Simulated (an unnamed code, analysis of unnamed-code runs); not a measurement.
**Migration in BaSnF6 (R-3): V_F hop (2.7 Å), charge 0**

How high is the barrier when F changes place in BaSnF6 (R-3)? The case: V_F hop (2.7 Å), charge 0, in a cell of 64 host atoms with 1 F taken out.

Main program and level: unnamed code; plane-wave PAW DFT, PBEsol; nudged elastic band between two relaxed defect structures.

**1. The starting structure**

The cell holds 63 atoms: 8 Ba, 8 Sn and 47 F. Cell: a = 9.874 Å, b = 9.874 Å, c = 9.874 Å, α = 97.5°, β = 97.5°, γ = 97.5°. It derives from BaSnF6 (space group R-3). Nearest the centre at fractional (0.710, 0.606, 0.185): F51 at 1.33 Å, Sn50 at 1.47 Å, F55 at 2.36 Å, F52 at 2.57 Å, Ba49 at 2.58 Å, F39 at 2.64 Å, F40 at 3.20 Å, F54 at 3.21 Å.

The cell's shortest repeat is 9.9 Å.

**2. Relaxation of the start point, charge 0**

The ends come first: from an unrelaxed start the top is counted from too high an energy, and the barrier comes out too low. Small random displacements break the symmetry of the ideal sites, so that the defect can distort if it gains by it. The cell holds an odd number of electrons, so the run is spin-polarised with the moment held at 1 μB.

File q0_M1.start/input.yaml:

```yaml
crystal:
  lattice:
    - [7.42103056, 4.28453396, 4.90544126]
    - [-7.42103056, 4.28453396, 4.90544126]
    - [0.0, -8.56906801, 4.90544117]
  atoms:
    - { symbol: Ba, position: [0.0, 0.0, 0.0] }
    - { symbol: Sn, position: [0.25, 0.25, 0.25] }
    - { symbol: F, position: [0.12931009, 0.08510927, 0.28427489] }
    - { symbol: F, position: [0.28427489, 0.12931009, 0.08510927] }
    - { symbol: F, position: [0.41489073, 0.21572511, 0.37068991] }
    - { symbol: F, position: [0.21572511, 0.37068991, 0.41489073] }
    - { symbol: F, position: [0.37068991, 0.41489073, 0.21572511] }
    - { symbol: F, position: [0.08510927, 0.28427489, 0.12931009] }
    - { symbol: Ba, position: [0.0, 0.0, 0.5] }
    - { symbol: Sn, position: [0.25, 0.25, 0.75] }
    - { symbol: F, position: [0.12931009, 0.08510927, 0.78427489] }
    - { symbol: F, position: [0.28427489, 0.12931009, 0.58510927] }
    - { symbol: F, position: [0.41489073, 0.21572511, 0.87068991] }
    - { symbol: F, position: [0.21572511, 0.37068991, 0.91489073] }
    - { symbol: F, position: [0.37068991, 0.41489073, 0.71572511] }
    - { symbol: F, position: [0.08510927, 0.28427489, 0.62931009] }
    - { symbol: Ba, position: [0.0, 0.5, 0.0] }
    - { symbol: Sn, position: [0.25, 0.75, 0.25] }
    - { symbol: F, position: [0.12931009, 0.58510927, 0.28427489] }
    - { symbol: F, position: [0.28427489, 0.62931009, 0.08510927] }
    - { symbol: F, position: [0.41489073, 0.71572511, 0.37068991] }
    - { symbol: F, position: [0.21572511, 0.87068991, 0.41489073] }
    - { symbol: F, position: [0.37068991, 0.91489073, 0.21572511] }
    - { symbol: F, position: [0.08510927, 0.78427489, 0.12931009] }
    - { symbol: Ba, position: [0.0, 0.5, 0.5] }
    - { symbol: Sn, position: [0.25, 0.75, 0.75] }
    - { symbol: F, position: [0.12931009, 0.58510927, 0.78427489] }
    - { symbol: F, position: [0.28427489, 0.62931009, 0.58510927] }
    - { symbol: F, position: [0.41489073, 0.71572511, 0.87068991] }
    - { symbol: F, position: [0.21572511, 0.87068991, 0.91489073] }
    - { symbol: F, position: [0.37068991, 0.91489073, 0.71572511] }
    - { symbol: F, position: [0.08510927, 0.78427489, 0.62931009] }
    - { symbol: Ba, position: [0.5, 0.0, 0.0] }
    - { symbol: Sn, position: [0.75, 0.25, 0.25] }
    - { symbol: F, position: [0.62931009, 0.08510927, 0.28427489] }
    - { symbol: F, position: [0.78427489, 0.12931009, 0.08510927] }
    - { symbol: F, position: [0.91489073, 0.21572511, 0.37068991] }
    - { symbol: F, position: [0.71572511, 0.37068991, 0.41489073] }
    - { symbol: F, position: [0.87068991, 0.41489073, 0.21572511] }
    - { symbol: F, position: [0.58510927, 0.28427489, 0.12931009] }
    - { symbol: Ba, position: [0.5, 0.0, 0.5] }
    - { symbol: Sn, position: [0.75, 0.25, 0.75] }
    - { symbol: F, position: [0.62931009, 0.08510927, 0.78427489] }
    - { symbol: F, position: [0.78427489, 0.12931009, 0.58510927] }
    - { symbol: F, position: [0.91489073, 0.21572511, 0.87068991] }
    - { symbol: F, position: [0.71572511, 0.37068991, 0.91489073] }
    - { symbol: F, position: [0.87068991, 0.41489073, 0.71572511] }
    - { symbol: F, position: [0.58510927, 0.28427489, 0.62931009] }
    - { symbol: Ba, position: [0.5, 0.5, 0.0] }
    - { symbol: Sn, position: [0.75, 0.75, 0.25] }
    - { symbol: F, position: [0.78427489, 0.62931009, 0.08510927] }
    - { symbol: F, position: [0.91489073, 0.71572511, 0.37068991] }
    - { symbol: F, position: [0.71572511, 0.87068991, 0.41489073] }
    - { symbol: F, position: [0.87068991, 0.91489073, 0.21572511] }
    - { symbol: F, position: [0.58510927, 0.78427489, 0.12931009] }
    - { symbol: Ba, position: [0.5, 0.5, 0.5] }
    - { symbol: Sn, position: [0.75, 0.75, 0.75] }
    - { symbol: F, position: [0.62931009, 0.58510927, 0.78427489] }
    - { symbol: F, position: [0.78427489, 0.62931009, 0.58510927] }
    - { symbol: F, position: [0.91489073, 0.71572511, 0.87068991] }
    - { symbol: F, position: [0.71572511, 0.87068991, 0.91489073] }
    - { symbol: F, position: [0.87068991, 0.91489073, 0.71572511] }
    - { symbol: F, position: [0.58510927, 0.78427489, 0.62931009] }
basis:
  ecutwfc: 420
  xc_grid: 2
hamiltonian:
  xc: pbesol
kpoints:
  mp_grid: { grid: [1, 1, 1], shift: [0.25, 0.25, 0.25] }
magnetization:
  spin_polarized: true
  initial_magnetization: 1
  spin_locking: { lock_magnetization: hard }
scf:
  occupations: { method: fixed }
  max_iter: 150
output:
  forces: true
relax:
  f_tol: 0.02
  max_steps: 70
  random_displacement: { amplitude: 0.03, seed: 8669 }
```

Run with:

```sh
$ dft run input.yaml --threads 8 --pin off --max-ram 26378MiB --backend cpu --events-out ev --progress --plain --runs-dir out
```

Numbers of over 12 decimals in the logs are rounded to 6 here.

The log of the run:

```text
[... repeated set-up lines and file paths are left out, and long positions are rounded to six places ...]
The last accepted step is kept in <dir> (removed where the run ends without a failure and the disk answers)
Engine: dft, aarch64-unknown-linux-gnu
Pseudopotentials: kind: paw
Pseudopotential: Ba, paw, valence charge 10, recommended cutoff 420 eV (normal), Ba.paw
Pseudopotential: Sn, paw, valence charge 14, recommended cutoff 420 eV (normal), Sn.paw
Pseudopotential: F, paw, valence charge 7, recommended cutoff 420 eV (normal), F.paw
Functional definition: PBEsol
  exchange = pbesol_x
  correlation = pbesol_c
Crystal: 63 atoms, lattice volume = 935.830 Å³
Basis set: ecut = 420 eV, 18341 PW (Γ), exchange–correlation on 144×144×144 points (8 copies of the dense FFT grid, shifted against one another)
Bands: 324, of which v1, the nominal top of the filled ones, is band 261 counted from 1 (260 counted from 0)
Symmetry: 1 space group operations
k-points: 1
Non-local potential: Ba, projectors of the file, l = 0: 3, l = 1: 2, l = 2: 2, l = 3: 2
Non-local potential: Sn, projectors of the file, l = 0: 2, l = 1: 2, l = 2: 2, l = 3: 2
Non-local potential: F, projectors of the file, l = 0: 2, l = 1: 2, l = 2: 1
PAW form: soft (Blöchl's): semilocal exchange-correlation on the pseudo side does not see the compensation charge
PAW frozen core: Ba, regenerated for the run's functional, and the local potential with it (the file was generated under x = pbe(κ = 0.804, μ = 0.219515), c = pbe(β = 0.066725))
PAW frozen core: Sn, regenerated for the run's functional, and the local potential with it (the file was generated under x = pbe(κ = 0.804, μ = 0.219515), c = pbe(β = 0.066725))
PAW frozen core: F, regenerated for the run's functional, and the local potential with it (the file was generated under x = pbe(κ = 0.804, μ = 0.219515), c = pbe(β = 0.066725))
PAW one-centre angular grid: Ba, 194 points (default); XC on 64 Gauss nodes
PAW one-centre angular grid: Sn, 590 points (default); XC on 64 Gauss nodes
PAW one-centre angular grid: F, 110 points (default); XC on 64 Gauss nodes
Initial density: superposition of atomic densities (chi_scale 0.1, normalization cell, long waves kept (reshape's long-wave potential 0.22 eV rms))
Starting moments: Σ|m| = 1 μB on 63 of 63 sites
Initial wavefunctions: pseudopotential atomic-orbital guess
Functional: x = pbesol(κ = 0.804, μ = 0.123457), c = pbesol(β = 0.046)
SCF iter   1: F=—  HF=-132216.902500 eV  |F-HF|=—  |Δ(HF+E_count)|=         —  Δρ=5.51e-2 (↑5.51e-2 ↓5.51e-2)  dr2=9.99e1  dr2_m=1.54e-1  M=1.000 μB ∫|m|=1.084 μB  β_m=0.30  ethr=3.10e-3  ⟨swp⟩=7.0  Hψ=2428  notcnv=0  defer=120
preconditioner: auto → Resta (q_TF=auto, 2.475 Å⁻¹)  ε∞=3.7  [insulator: Δε(μ)=1.852 eV  Ē_g=16.561 eV  n_scr=224 (ndim 8)  ℏωp=27.3 eV  f_vac=0.002  ε∞_Penn≈3.7]
spin=Collinear: Resta preconditioning applied to the charge; magnetization (m = ρ↑ − ρ↓) channel mixes plain (no charge-response kernel on spin).
SCF iter   2: F=—  HF=-132193.757024 eV  |F-HF|=—  |Δ(HF+E_count)|=    2.31e1  Δρ=2.53e-2 (↑2.51e-2 ↓2.53e-2)  dr2=2.91e1  dr2_m=8.35e-2  M=1.000 μB ∫|m|=1.078 μB  β_m=0.43  ethr=3.10e-3  ⟨swp⟩=4.0  Hψ=1211  notcnv=0  defer=119
SCF iter   3: F=—  HF=-132184.109492 eV  |F-HF|=—  |Δ(HF+E_count)|=    9.65e0  Δρ=9.88e-3 (↑9.65e-3 ↓9.88e-3)  dr2=6.50e0  dr2_m=1.57e-2  M=1.000 μB ∫|m|=1.064 μB  β_m=0.62  ethr=3.10e-3  ⟨swp⟩=3.0  Hψ=1135  notcnv=0  defer=120
SCF iter   4: F=—  HF=-132181.139689 eV  |F-HF|=—  |Δ(HF+E_count)|=    2.97e0  Δρ=2.54e-3 (↑2.51e-3 ↓2.54e-3)  dr2=2.72e-1  dr2_m=2.55e-4  M=1.000 μB ∫|m|=1.058 μB  β_m=0.79  ethr=1.25e-3  ⟨swp⟩=3.0  Hψ=1164  notcnv=0  defer=123
SCF iter   5: F=—  HF=-132181.159931 eV  |F-HF|=—  |Δ(HF+E_count)|=   2.02e-2  Δρ=1.66e-3 (↑1.66e-3 ↓1.66e-3)  dr2=6.87e-2  dr2_m=4.85e-5  M=1.000 μB ∫|m|=1.055 μB  β_m=0.74  ethr=5.23e-5  ⟨swp⟩=3.0  Hψ=1038  notcnv=0  defer=123
SCF iter   6: F=—  HF=-132181.153668 eV  |F-HF|=—  |Δ(HF+E_count)|=   6.26e-3  Δρ=5.82e-4 (↑5.71e-4 ↓5.82e-4)  dr2=8.56e-3  dr2_m=5.07e-6  M=1.000 μB ∫|m|=1.055 μB  β_m=0.70  ethr=1.32e-5  ⟨swp⟩=3.0  Hψ=1050  notcnv=0  defer=123
SCF iter   7: F=—  HF=-132181.154889 eV  |F-HF|=—  |Δ(HF+E_count)|=   1.22e-3  Δρ=1.18e-4 (↑1.16e-4 ↓1.18e-4)  dr2=4.93e-4  dr2_m=7.02e-7  M=1.000 μB ∫|m|=1.054 μB  β_m=0.83  ethr=1.64e-6  ⟨swp⟩=2.0  Hψ=1079  notcnv=0  defer=123
SCF iter   8: F=—  HF=-132181.155589 eV  |F-HF|=—  |Δ(HF+E_count)|=   6.99e-4  Δρ=9.12e-5 (↑9.12e-5 ↓9.09e-5)  dr2=1.87e-4  dr2_m=1.35e-7  M=1.000 μB ∫|m|=1.054 μB  β_m=0.69  ethr=9.47e-8  ⟨swp⟩=2.0  Hψ=1042  notcnv=0  defer=123
SCF iter   9: F=-132181.155582 eV  HF=-132181.155576 eV  |F-HF|=6.67e-6  |Δ(HF+E_count)|=   1.31e-5  Δρ=1.48e-5 (↑1.46e-5 ↓1.48e-5)  dr2=7.22e-6  dr2_m=1.21e-8  M=1.000 μB ∫|m|=1.054 μB  ethr=1.92e-9  ⟨swp⟩=3.0  Hψ=2484  notcnv=0
SCF 1 converged in 9 iterations: F = -132181.155582 eV  dr2 = 7.22e-6
  greatest PAW one-centre occupation: 0.998 electrons in one spin orbital (limit 2), on the Sn atom at site 49 (counted from 0), in its partial waves of l = 2
relax step   1: F+E_penalty+E_count = -132181.15558233 eV  Δ(F+E_penalty+E_count) = +0.000e0 eV  max|allowed force component| = 1.397e0 eV/Å  Δτ_max = 0.0000 Å  (9 SCF iters, dr2 threshold 1.00e-5 eV, accepted)
[... the SCF cycles and remarks between the steps are left out from here to the last step ...]
relax step   2: F+E_penalty+E_count = -132181.59182268 eV  Δ(F+E_penalty+E_count) = -4.362e-1 eV  max|allowed force component| = 6.257e-1 eV/Å  Δτ_max = 0.1950 Å  (6 SCF iters, dr2 threshold 1.00e-4 eV, accepted)
relax step   3: F+E_penalty+E_count = -132181.51621412 eV  Δ(F+E_penalty+E_count) = +7.561e-2 eV  max|allowed force component| = 9.002e-1 eV/Å  Δτ_max = 0.2000 Å  (8 SCF iters, dr2 threshold 2.45e-5 eV, rejected (line search))
relax step   4: F+E_penalty+E_count = -132181.75661564 eV  Δ(F+E_penalty+E_count) = -1.648e-1 eV  max|allowed force component| = 2.100e-1 eV/Å  Δτ_max = 0.0976 Å  (9 SCF iters, accepted)
relax step   5: F+E_penalty+E_count = -132181.76865593 eV  Δ(F+E_penalty+E_count) = -1.204e-2 eV  max|allowed force component| = 7.282e-2 eV/Å  Δτ_max = 0.1000 Å  (7 SCF iters, dr2 threshold 4.97e-6 eV, accepted)
relax step   6: F+E_penalty+E_count = -132181.77472193 eV  Δ(F+E_penalty+E_count) = -6.066e-3 eV  max|allowed force component| = 2.086e-2 eV/Å  Δτ_max = 0.0426 Å  (7 SCF iters, dr2 threshold 5.98e-7 eV, accepted)
SCF iter   1: F=—  HF=-132181.775141 eV  |F-HF|=—  |Δ(HF+E_count)|=         —  Δρ=3.37e-4 (↑3.21e-4 ↓3.37e-4)  dr2=1.50e-3  dr2_m=2.10e-5  M=1.000 μB ∫|m|=1.075 μB  β_m=0.30  ethr=2.30e-6  ⟨swp⟩=3.0  Hψ=1213  notcnv=0  defer=123
SCF iter   2: F=—  HF=-132181.774842 eV  |F-HF|=—  |Δ(HF+E_count)|=   2.99e-4  Δρ=2.23e-4 (↑2.12e-4 ↓2.23e-4)  dr2=6.34e-4  dr2_m=1.07e-5  M=1.000 μB ∫|m|=1.075 μB  β_m=0.56  ethr=2.89e-7  ⟨swp⟩=2.0  Hψ=725  notcnv=0  defer=123
SCF iter   3: F=—  HF=-132181.774679 eV  |F-HF|=—  |Δ(HF+E_count)|=   1.62e-4  Δρ=3.09e-5 (↑2.95e-5 ↓3.09e-5)  dr2=1.71e-5  dr2_m=2.93e-7  M=1.000 μB ∫|m|=1.075 μB  β_m=0.61  ethr=1.22e-7  ⟨swp⟩=2.0  Hψ=1041  notcnv=0  defer=112
SCF iter   4: F=—  HF=-132181.775063 eV  |F-HF|=—  |Δ(HF+E_count)|=   3.84e-4  Δρ=1.28e-5 (↑1.25e-5 ↓1.28e-5)  dr2=3.88e-6  dr2_m=3.74e-8  M=1.000 μB ∫|m|=1.075 μB  β_m=0.68  ethr=3.27e-9  ⟨swp⟩=2.0  Hψ=1015  notcnv=0  defer=112
SCF iter   5: F=—  HF=-132181.775063 eV  |F-HF|=—  |Δ(HF+E_count)|=   2.40e-7  Δρ=2.85e-6 (↑2.85e-6 ↓2.82e-6)  dr2=2.99e-7  dr2_m=5.34e-10  M=1.000 μB ∫|m|=1.075 μB  β_m=0.74  ethr=7.46e-10  ⟨swp⟩=2.0  Hψ=1015  notcnv=0  defer=112
SCF iter   6: F=-132181.775063 eV  HF=-132181.775063 eV  |F-HF|=8.85e-9  |Δ(HF+E_count)|=   5.42e-8  Δρ=1.49e-6 (↑1.37e-6 ↓1.49e-6)  dr2=4.90e-8  dr2_m=2.44e-10  M=1.000 μB ∫|m|=1.075 μB  ethr=1.92e-11  ⟨swp⟩=4.0  Hψ=2082  notcnv=0
SCF 7 converged in 6 iterations: F = -132181.775063 eV  dr2 = 4.90e-8
relax step   7: F+E_penalty+E_count = -132181.77506337 eV  Δ(F+E_penalty+E_count) = -3.414e-4 eV  max|allowed force component| = 3.119e-3 eV/Å  Δτ_max = 0.0070 Å  (6 SCF iters, accepted)
SCF converged after 6 iterations
Stability checked in part: among states of this total moment the steps that led to this state did not find it unstable. No probe was made; neither looks for a lower state of another moment (fixed_total_moment; see scf.lower_state_search)
Magnetization: 1.0000 μB (261.0000 up, 260.0000 down)
Absolute magnetization: 1.0480 μB (∫|ρ↑−ρ↓|, with the PAW one-centre terms)
Spin contamination: 0.0013 ħ² per cell (⟨S²⟩ above its minimum at these occupations)
Per-site moments (μB) at R_I (Å): [(0.000145766, 1.136943), (4.8868501468319174e-5, 0.814863), (7.862525648414015e-5, 0.822108), [... 60 left out ...]
Free energy (F): -132181.775063 eV
Harris-Foulkes:  -132181.775063 eV  (|F-HF|=8.85e-9)
Internal energy: -132181.775063 eV  (E = F + TS)
E sigma→0 (E₀):  -132181.775063 eV
Fermi energy:    6.535343 (↑ 6.535343, ↓ 3.404176) eV
--- Per-component energies (eV) ---
  E_band       = -2804.890830
  E_kinetic    = 12545.059084
  E_local      = -39933.437044  (includes V_loc(G=0)·N_el)
  E_nonlocal   = 3713.038532
  E_hartree    = 16921.524918
  E_xc         = -8036.079245
  E_vxc        = -6596.381742  (∫ρ·V_xc dr)
  E_paw        = -82842.350940  (= ΣΔE_a)
  E_vpaw       = -6376.323600  (= ΣTr[D̂ρ^β])
  E_aug_tail   = 0.095199  (compensation charges beyond the density's cutoff)
  E_ewald      = -34555.110556
  E_core_change = 5.484987  (= ΣΔE_core)
  E_smearing   = -0.000000  (= −TS)
  E_closure    = -0.000000  (closes the sum)
  Σ components = -132181.775063   (vs F -132181.775063, Δ=0.00e0)
--- Forces (eV/Å), atoms counted from 1 ---
  atom   1  Ba    -0.00123242    -0.00129474    -0.00022375
  atom   2  Sn    -0.00049275    -0.00004827     0.00020392
  [... 36 atoms left out ...]
  atom  39  F      0.00250483     0.00066048     0.00064863
  atom  40  F     -0.00088181    -0.00087917    -0.00086833
  [... 5 atoms left out ...]
  atom  46  F     -0.00006563     0.00051548    -0.00032403
  [... 2 atoms left out ...]
  atom  49  Ba    -0.00050691    -0.00097244    -0.00059086
  atom  50  Sn    -0.00171631     0.00024437     0.00164948
  atom  51  F     -0.00224830     0.00153117    -0.00151361
  atom  52  F      0.00162030    -0.00049931    -0.00037118
  atom  53  F     -0.00160918     0.00017323    -0.00162424
  atom  54  F      0.00265840    -0.00088364     0.00221231
  atom  55  F      0.00053941    -0.00021673    -0.00073897
  [... 8 atoms left out ...]
  max |Σ_I F_I| component: 8.50e-5 eV/Å
--- Relaxed structure (7 steps of the walk, 6 accepted, 0 SCFs on fresh bases) ---
  F+E_penalty+E_count = -132181.77506337 eV   max|allowed force component| = 3.119e-3 eV/Å
  atoms:
    - { symbol: Ba, position: [-0.002435, -0.003120, 0.005058] }
    - { symbol: Sn, position: [0.251737, 0.251770, 0.250583] }
    [... 36 atoms left out ...]
    - { symbol: F, position: [0.874290, 0.417073, 0.215483] }
    - { symbol: F, position: [0.586466, 0.291043, 0.123887] }
    [... 5 atoms left out ...]
    - { symbol: F, position: [0.714498, 0.370596, 0.912358] }
    [... 2 atoms left out ...]
    - { symbol: Ba, position: [0.497783, 0.500649, -0.011412] }
    - { symbol: Sn, position: [0.745170, 0.740793, 0.258229] }
    - { symbol: F, position: [0.776420, 0.616997, 0.083197] }
    - { symbol: F, position: [0.928093, 0.721930, 0.377421] }
    - { symbol: F, position: [0.720949, 0.884185, 0.421815] }
    - { symbol: F, position: [0.862779, 0.904413, 0.210746] }
    - { symbol: F, position: [0.575760, 0.772849, 0.126450] }
    [... 8 atoms left out ...]
```

The job ended after 1.8 min (8 threads of Arm Neoverse V1, shared host; peak memory 3 GiB).

Relaxation path:

```
step  energy less that of the first step (eV)  largest force component (eV/Å)
   1                                   0.0000                          1.3972
   2                                  -0.4362                          0.6257
   3                                  -0.3606                          0.9002
   4                                  -0.6010                          0.2100
   5                                  -0.6131                          0.0728
   6                                  -0.6191                          0.0209
   7                                  -0.6195                          0.0031
```

Relaxation step 3 was tried and not accepted.

The atoms that moved most (Å, from the sites as typed, ahead of the random displacement, the mean shift of all atoms taken out):

```
atom      dx      dy      dz  length
 F38  -0.206   0.150  -0.032   0.256
 F21   0.164   0.063  -0.058   0.185
Ba56  -0.027  -0.149  -0.012   0.152
 F52   0.053   0.028   0.129   0.142
 F53  -0.060   0.023   0.127   0.142
 F22   0.128   0.006   0.047   0.137
Sn50   0.034  -0.128  -0.028   0.135
 F55   0.017  -0.062  -0.115   0.132
```

Neighbours of F51 at the end:

| atom | distance (Å) |
| --- | --- |
| Sn50 | 2.065 |
| F55 | 2.705 |
| F39 | 2.715 |
| F46 | 2.724 |
| Ba17 | 2.756 |
| Ba49 | 2.828 |
| F60 | 2.845 |
| F54 | 2.921 |

Numbers from this step:

- free energy: -132181.7751 eV
- total moment: 1 μB
- integral of the absolute spin density: 1.048 μB
- spin contamination: 0.001297
- r.m.s. move of the farther half of the atoms: 0.04784 Å
- largest move from the ideal geometry of this structure, a common shift of the far atoms taken out: 0.2647 Å

The relaxation gained 0.619 eV and ended with a largest force component of 0.0031 eV/Å.

[end of part 1 of 4]

[Logs are printed without paths, hosts, clocks, repeated set-up lines and the standing remarks that a program may print on its own settings, such as how far it seeks lower states.]

[Hosts, paths, dates, database ids (printed as entryN), source tags and the programs' standing remarks are cut or masked in the printed files.]
